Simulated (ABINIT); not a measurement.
## A GW chain in ABINIT: P2Ru (Pnnm)

Wanted: ground state, empty states, screening and self-energy for P2Ru (Pnnm).

Main program and level: ABINIT 10.8.3; LDA and many-body steps on it, plane waves.

This is a report of a sequence of runs, with most program output left out.

**1. The structure**

It takes space group Pnnm (No. 58, orthorhombic). The conventional cell has a = 5.117 Å, b = 5.891 Å, c = 2.871 Å, α = 90.00°, β = 90.00°, γ = 90.00°. Nearest to P lie 1 P at 2.23 Å and 3 Ru at 2.35 to 2.37 Å. Nearest to Ru lie 6 P at 2.35 to 2.37 Å. Farther neighbours are not listed.

The cell and positions come from the Crystallography Open Database and are kept as given unless a step says otherwise.

**2. Ground state**

This step: ABINIT 10.8.3; DFT, LDA, plane waves, norm-conserving pseudopotentials.

The ground-state density comes first.

Input file run.abi:

```
acell 3*1.0 Angstrom
rprim 
  5.116900000000 0.000000000000 0.000000000000
  0.000000000000 5.891500000000 0.000000000000
  0.000000000000 0.000000000000 2.870900000000
ntypat 2
znucl 15 44
natom 6
typat 1 1 1 1 2 2
xred 
  0.161700000000 0.372700000000 0.000000000000
  0.838300000000 0.627300000000 0.000000000000
  0.661700000000 0.127300000000 0.500000000000
  0.338300000000 0.872700000000 0.500000000000
  0.000000000000 -0.000000000000 0.000000000000
  0.500000000000 0.500000000000 0.500000000000
pp_dirpath "pseudos"
pseudos "P.upf, Ru.upf"
ecut 40
ngkpt 4 4 8
nshiftk 1
shiftk 0 0 0
kptopt 1
chksymbreak 0
nband 33
occopt 1
tolvrs 1e-10
nstep 60
prtwf 0
optforces 0
optstress 0
indata_prefix "in"
outdata_prefix "out"
tmpdata_prefix "tmp"
```

Started as:

```console
$ OMP_NUM_THREADS=1 mpirun -n 4 abinit run.abi > log
```

The job ended after 2 min (4 MPI ranks of Arm Neoverse V1, shared host; peak memory 0.49 GiB; 8 min of CPU time).

Numbers from this step:

```
total energy               : -6265.1640 eV
gap                        : 0.4607 eV
k of the valence top       : 0, 0.5, 0.5
k of the conduction bottom : 0, 0, 0.25
least direct gap           : 0.9486 eV
```

The gap is indirect, with the least direct gap 0.49 eV higher.

**3. Bands along the symmetry lines**

The cheap functional maps the bands first; the places of the edges decide which points the dearer methods must see.

Input file run.abi:

```
acell 3*1.0 Angstrom
rprim 
  5.116900000000 0.000000000000 0.000000000000
  0.000000000000 5.891500000000 0.000000000000
  0.000000000000 0.000000000000 2.870900000000
ntypat 2
znucl 15 44
natom 6
typat 1 1 1 1 2 2
xred 
  0.161700000000 0.372700000000 0.000000000000
  0.838300000000 0.627300000000 0.000000000000
  0.661700000000 0.127300000000 0.500000000000
  0.338300000000 0.872700000000 0.500000000000
  0.000000000000 -0.000000000000 0.000000000000
  0.500000000000 0.500000000000 0.500000000000
pp_dirpath "pseudos"
pseudos "P.upf, Ru.upf"
ecut 40
iscf -2
irdden 1
kptopt 0
nkpt 100
kpt 
  0.00000000 0.00000000 0.00000000
  0.06250000 0.00000000 0.00000000
  0.12500000 0.00000000 0.00000000
  0.18750000 0.00000000 0.00000000
  0.25000000 0.00000000 0.00000000
  0.31250000 0.00000000 0.00000000
  0.37500000 0.00000000 0.00000000
  0.43750000 0.00000000 0.00000000
  0.50000000 0.00000000 0.00000000
  0.50000000 0.06250000 0.00000000
  0.50000000 0.12500000 0.00000000
  0.50000000 0.18750000 0.00000000
  0.50000000 0.25000000 0.00000000
  0.50000000 0.31250000 0.00000000
  0.50000000 0.37500000 0.00000000
  0.50000000 0.43750000 0.00000000
  0.50000000 0.50000000 0.00000000
  0.43750000 0.50000000 0.00000000
  0.37500000 0.50000000 0.00000000
  0.31250000 0.50000000 0.00000000
  0.25000000 0.50000000 0.00000000
  0.18750000 0.50000000 0.00000000
  0.12500000 0.50000000 0.00000000
  0.06250000 0.50000000 0.00000000
  0.00000000 0.50000000 0.00000000
  0.00000000 0.43750000 0.00000000
  0.00000000 0.37500000 0.00000000
  0.00000000 0.31250000 0.00000000
  0.00000000 0.25000000 0.00000000
  0.00000000 0.18750000 0.00000000
  0.00000000 0.12500000 0.00000000
  0.00000000 0.06250000 0.00000000
  0.00000000 0.00000000 0.00000000
  0.00000000 0.00000000 0.06250000
  0.00000000 0.00000000 0.12500000
  0.00000000 0.00000000 0.18750000
  0.00000000 0.00000000 0.25000000
  0.00000000 0.00000000 0.31250000
  0.00000000 0.00000000 0.37500000
  0.00000000 0.00000000 0.43750000
  0.00000000 0.00000000 0.50000000
  0.06250000 0.00000000 0.50000000
  0.12500000 0.00000000 0.50000000
  0.18750000 0.00000000 0.50000000
  0.25000000 0.00000000 0.50000000
  0.31250000 0.00000000 0.50000000
  0.37500000 0.00000000 0.50000000
  0.43750000 0.00000000 0.50000000
  0.50000000 0.00000000 0.50000000
  0.50000000 0.06250000 0.50000000
  0.50000000 0.12500000 0.50000000
  0.50000000 0.18750000 0.50000000
  0.50000000 0.25000000 0.50000000
  0.50000000 0.31250000 0.50000000
  0.50000000 0.37500000 0.50000000
  0.50000000 0.43750000 0.50000000
  0.50000000 0.50000000 0.50000000
  0.43750000 0.50000000 0.50000000
  0.37500000 0.50000000 0.50000000
  0.31250000 0.50000000 0.50000000
  0.25000000 0.50000000 0.50000000
  0.18750000 0.50000000 0.50000000
  0.12500000 0.50000000 0.50000000
  0.06250000 0.50000000 0.50000000
  0.00000000 0.50000000 0.50000000
  0.00000000 0.43750000 0.50000000
  0.00000000 0.37500000 0.50000000
  0.00000000 0.31250000 0.50000000
  0.00000000 0.25000000 0.50000000
  0.00000000 0.18750000 0.50000000
  0.00000000 0.12500000 0.50000000
  0.00000000 0.06250000 0.50000000
  0.00000000 0.00000000 0.50000000
  0.50000000 0.00000000 0.00000000
  0.50000000 0.00000000 0.06250000
  0.50000000 0.00000000 0.12500000
  0.50000000 0.00000000 0.18750000
  0.50000000 0.00000000 0.25000000
  0.50000000 0.00000000 0.31250000
  0.50000000 0.00000000 0.37500000
  0.50000000 0.00000000 0.43750000
  0.50000000 0.00000000 0.50000000
  0.00000000 0.50000000 0.00000000
  0.00000000 0.50000000 0.06250000
  0.00000000 0.50000000 0.12500000
  0.00000000 0.50000000 0.18750000
  0.00000000 0.50000000 0.25000000
  0.00000000 0.50000000 0.31250000
  0.00000000 0.50000000 0.37500000
  0.00000000 0.50000000 0.43750000
  0.00000000 0.50000000 0.50000000
  0.50000000 0.50000000 0.00000000
  0.50000000 0.50000000 0.06250000
  0.50000000 0.50000000 0.12500000
  0.50000000 0.50000000 0.18750000
  0.50000000 0.50000000 0.25000000
  0.50000000 0.50000000 0.31250000
  0.50000000 0.50000000 0.37500000
  0.50000000 0.50000000 0.43750000
  0.50000000 0.50000000 0.50000000
istwfk *1
nband 33
nbdbuf 2
tolwfr 1e-08
nstep 40
prtwf 0
prtvol 0
indata_prefix "in"
outdata_prefix "out"
tmpdata_prefix "tmp"
```

Elapsed: 2.2 min, on 4 MPI ranks; peak memory 0.63 GiB.

Numbers from this step:

* gap: 0.4607 eV
* k of the valence top: 0, 0.5, 0.5
* k of the conduction bottom: 0, 0, 0.25
* least direct gap: 1.239 eV

The gap is 0.461 eV, as in the run before at this level.

The electronic bands at the labelled points (eV, zero at the top of the highest filled band):

```csv
point,band 23,band 24,band 25,band 26,band 27,band 28,band 29,band 30
Γ,-1.21,-0.83,-0.53,-0.27,1.57,3.08,3.45,3.96
halfway,-1.00,-0.87,-0.59,-0.35,2.28,3.11,3.62,4.32
X,-1.05,-1.05,-0.51,-0.51,3.81,3.81,3.86,3.86
halfway,-1.04,-1.04,-0.45,-0.45,3.24,3.24,3.96,3.96
S,-0.50,-0.50,-0.40,-0.40,2.62,2.62,4.11,4.11
halfway,-0.98,-0.98,-0.49,-0.49,2.92,2.92,3.20,3.20
Y,-0.62,-0.62,-0.62,-0.62,2.77,2.77,3.07,3.07
halfway,-1.13,-0.82,-0.59,-0.44,2.00,3.10,3.24,3.58
Γ,-1.21,-0.83,-0.53,-0.27,1.57,3.08,3.45,3.96
halfway,-1.37,-1.31,-1.06,-0.88,0.46,0.80,3.12,3.19
Z,-1.08,-1.08,-0.90,-0.90,1.16,1.16,3.03,3.03
halfway,-1.66,-1.66,-1.11,-1.11,1.68,1.68,3.06,3.06
U,-2.07,-2.07,-1.24,-1.24,2.04,2.04,3.32,3.32
halfway,-1.58,-1.58,-0.72,-0.72,1.84,1.84,2.93,2.93
R,-1.53,-1.53,-0.29,-0.29,1.54,1.54,2.71,2.71
halfway,-1.56,-1.56,-0.53,-0.53,1.43,1.43,2.66,2.66
T,-1.95,-1.95,0.00,0.00,1.34,1.34,1.92,1.92
halfway,-1.35,-1.35,-1.04,-1.04,1.26,1.26,2.63,2.63
Z,-1.08,-1.08,-0.90,-0.90,1.16,1.16,3.03,3.03
jump to X,-1.05,-1.05,-0.51,-0.51,3.81,3.81,3.86,3.86
halfway,-1.54,-1.54,-1.21,-1.21,1.86,1.86,2.91,2.91
U,-2.07,-2.07,-1.24,-1.24,2.04,2.04,3.32,3.32
jump to Y,-0.62,-0.62,-0.62,-0.62,2.77,2.77,3.07,3.07
halfway,-1.47,-1.47,-0.25,-0.25,1.11,1.11,3.36,3.36
T,-1.95,-1.95,0.00,0.00,1.34,1.34,1.92,1.92
jump to S,-0.50,-0.50,-0.40,-0.40,2.62,2.62,4.11,4.11
```

**4. Empty states on the mesh, 2×2×4 mesh, 143 bands**

The sums over transitions need many empty states on a uniform mesh; this step solves for them.

Input file run.abi:

```
acell 3*1.0 Angstrom
rprim 
  5.116900000000 0.000000000000 0.000000000000
  0.000000000000 5.891500000000 0.000000000000
  0.000000000000 0.000000000000 2.870900000000
ntypat 2
znucl 15 44
natom 6
typat 1 1 1 1 2 2
xred 
  0.161700000000 0.372700000000 0.000000000000
  0.838300000000 0.627300000000 0.000000000000
  0.661700000000 0.127300000000 0.500000000000
  0.338300000000 0.872700000000 0.500000000000
  0.000000000000 -0.000000000000 0.000000000000
  0.500000000000 0.500000000000 0.500000000000
pp_dirpath "pseudos"
pseudos "P.upf, Ru.upf"
ecut 40
ngkpt 2 2 4
nshiftk 1
shiftk 0 0 0
kptopt 1
chksymbreak 0
iscf -2
irdden 1
istwfk *1
nband 143
nbdbuf 12
tolwfr 1e-09
nstep 60
prtvol 0
indata_prefix "in"
outdata_prefix "out"
tmpdata_prefix "tmp"
```

Wall time 2 min (4 MPI ranks); peak memory 0.51 GiB; 7.9 min of CPU time.

This step gave:

* gap: 0.4607 eV
* k of the valence top: 0, 0.5, 0.5
* k of the conduction bottom: 0, 0, 0.25
* least direct gap: 1.336 eV
* k points computed: 12
* lowest point of the top converged band, above the valence top: 51.8910 eV

On this mesh the gap is 0.461 eV.

**5. Screening, 2×2×4 mesh, 131 bands, screening to 130.6 eV**

The RPA dielectric matrix is built and inverted for each q.

This step: RPA screening on LDA, plane waves, norm-conserving pseudopotentials.

Edit run.abi of step 4 so:

```diff
@@ -24,10 +24,11 @@
 chksymbreak 0
-iscf -2
-irdden 1
 istwfk *1
-nband 143
-nbdbuf 12
-tolwfr 1e-09
-nstep 60
-prtvol 0
+occopt 1
+irdwfk 1
+optdriver 3
+nband 131
+ecuteps 4.8
+inclvkb 2
+awtr 1
+symchi 1
 indata_prefix "in"
```

Wall time 3.3 min (4 MPI ranks); peak memory 3.6 GiB; 13 min of CPU time.

This step gave:

```yaml
eps_infinity_with_local_fields_on_this_mesh_along_the_program_s_q_direction: 15.97
the_same_without_local_fields: 16.89
plasma_frequency: 28.78 eV
plane_waves_in_the_screening_matrix: 295
```

Local fields lower ε∞ by 5 %. On a Γ-centred mesh this coarse the value itself is usually too large, while a short band sum pulls it down.

**6. Self-energy, 2×2×4 mesh, 131 bands, screening to 130.6 eV**

The self-energy is evaluated for the states that the input lists, and the levels follow from it, in one-shot runs by the linearised quasiparticle equation.

This step: G0W0 on LDA, plane waves, norm-conserving pseudopotentials.

Edit run.abi of step 5 so:

```diff
@@ -27,8 +27,19 @@
 irdwfk 1
-optdriver 3
+optdriver 4
 nband 131
+gwcalctyp 0
+ecutsigx 40
+symsigma 1
+nkptgw 3
+kptgw 
+  0.0000000000 0.5000000000 0.5000000000
+  0.0000000000 0.0000000000 0.2500000000
+  0.0000000000 0.0000000000 0.0000000000
+bdgw 
+  25 28
+  25 28
+  25 28
 ecuteps 4.8
-inclvkb 2
-awtr 1
-symchi 1
+irdscr 1
+ppmodel 1
 indata_prefix "in"
```

It took 30 s on 4 MPI ranks; peak memory 2.6 GiB.

This step gave:

| Item | Value |
| --- | --- |
| G0W0 gap on the points computed | 0.8400 eV |
| starting gap on the mesh | 0.4607 eV |
| k of the valence top | 0, 0, 0 |
| k of the conduction bottom | 0, 0, 0.25 |
| Z at the valence top | 0.768 |
| Z at the conduction bottom | 0.78 |
| least direct G0W0 gap on the computed points | 1.341 eV |

The gap on the mesh goes from 0.46 eV to 0.84 eV, a correction of +0.38 eV.

Limits: finite bands, cutoff and mesh; no spin polarisation; d states lean on the start; no spin-orbit coupling; coarse k mesh. v1 is the top filled band, c1 the lowest empty one. The levels before and after the correction (eV, zero at the valence-band top of each column):

```csv
,conduction bottom,valence top
Kohn-Sham,0.46,0.00
G0W0,0.84,0.00
```

```csv
,level,energy (eV)
Kohn-Sham,(0 0 0.25) v2,-1.059
Kohn-Sham,(0 0 0.25) v1,-0.882
Kohn-Sham,(0 0 0.25) c1,0.461
Kohn-Sham,(0 0 0.25) c2,0.804
Kohn-Sham,Γ v2,-0.531
Kohn-Sham,Γ v1,-0.266
Kohn-Sham,Γ c1,1.566
Kohn-Sham,Γ c2,3.077
G0W0,(0 0 0.25) v2,-1.173
G0W0,(0 0 0.25) v1,-1.216
G0W0,(0 0 0.25) c1,0.840
G0W0,(0 0 0.25) c2,0.902
G0W0,Γ v2,-0.297
G0W0,Γ v1,0.000
G0W0,Γ c1,1.341
G0W0,Γ c2,2.876
```

**7. Where the time went**

Times are wall times on 4 MPI ranks of Arm Neoverse V1, shared host, good to a factor of about two.

```csv
step,time,share,memory (GiB)
ground state,2 min,20 %,0.49
bands along the symmetry lines,2.2 min,22 %,0.63
empty states on the mesh,2 min,20 %,0.51
screening,3.3 min,33 %,3.6
self-energy,30 s,5 %,2.6
```

**8. Results**

- LDA gap: 0.46 eV, indirect
- G0W0 gap on the mesh: 0.84 eV
- GW settings: 2×2×4 mesh, 131 bands, screening to 130.6 eV, Godby-Needs plasmon pole
- known limits: not at the basis limit; no spin polarisation; d states lean on the start; no spin-orbit coupling; coarse k mesh

G0W0 moves the gap on the mesh from 0.46 eV to 0.84 eV (+0.38 eV), with Z of 0.77 and 0.78 at the edges. Local fields lower the RPA ε∞ on this mesh from 16.89 to 15.97; a Γ-centred mesh this coarse tends to raise both, most where the direct gap is narrow, while a short band sum lowers them. Only 3 of the mesh's irreducible points were corrected, so a valley elsewhere could overtake. The dearest step here is «screening». Bands and cutoff are finite, so the gap is not at the basis limit. The miss can reach some tenths of an eV and take either sign; the mesh is an error of its own. In the G0W0 run levels were corrected at 3 k points alone, so a gap called «on the mesh» is the least over those, and an edge elsewhere would be missed. The 2×2×4 mesh is coarse for this cell, which bears on the long-range parts of exchange and screening. The runs have no spin polarisation. For a closed low-spin shell that is the natural state; where a d or f shell is open it is a constraint, and the gap is then not the crystal's own. With d states at the gap, one-shot GW leans hard on its start. The many-body steps are scalar-relativistic: spin-orbit coupling is not in them.

[Paths, hosts, dates, memory and timing lines, banners, echoed tables and standing remarks are left out of the program output.]

[Logs are printed without paths, hosts, clocks, repeated set-up lines and the standing remarks that a program may print on its own settings, such as how far it seeks lower states.]

[Runs of the session that timed out or met a known fault of the program may be left out.]

[Hosts, paths, dates, database ids (printed as entryN), source tags and the programs' standing remarks are cut or masked in the printed files.]

[G0W0 gaps are taken among the corrected bands and points alone; a level outside them can change the order at an edge.]

[Where the unnamed code stands beside ABINIT at settings called matched, ABINIT's density can come from a denser mesh and the files from another edition; pairs whose starting gaps differed by over 0.03 eV were left out, so agreement reads better than it is.]
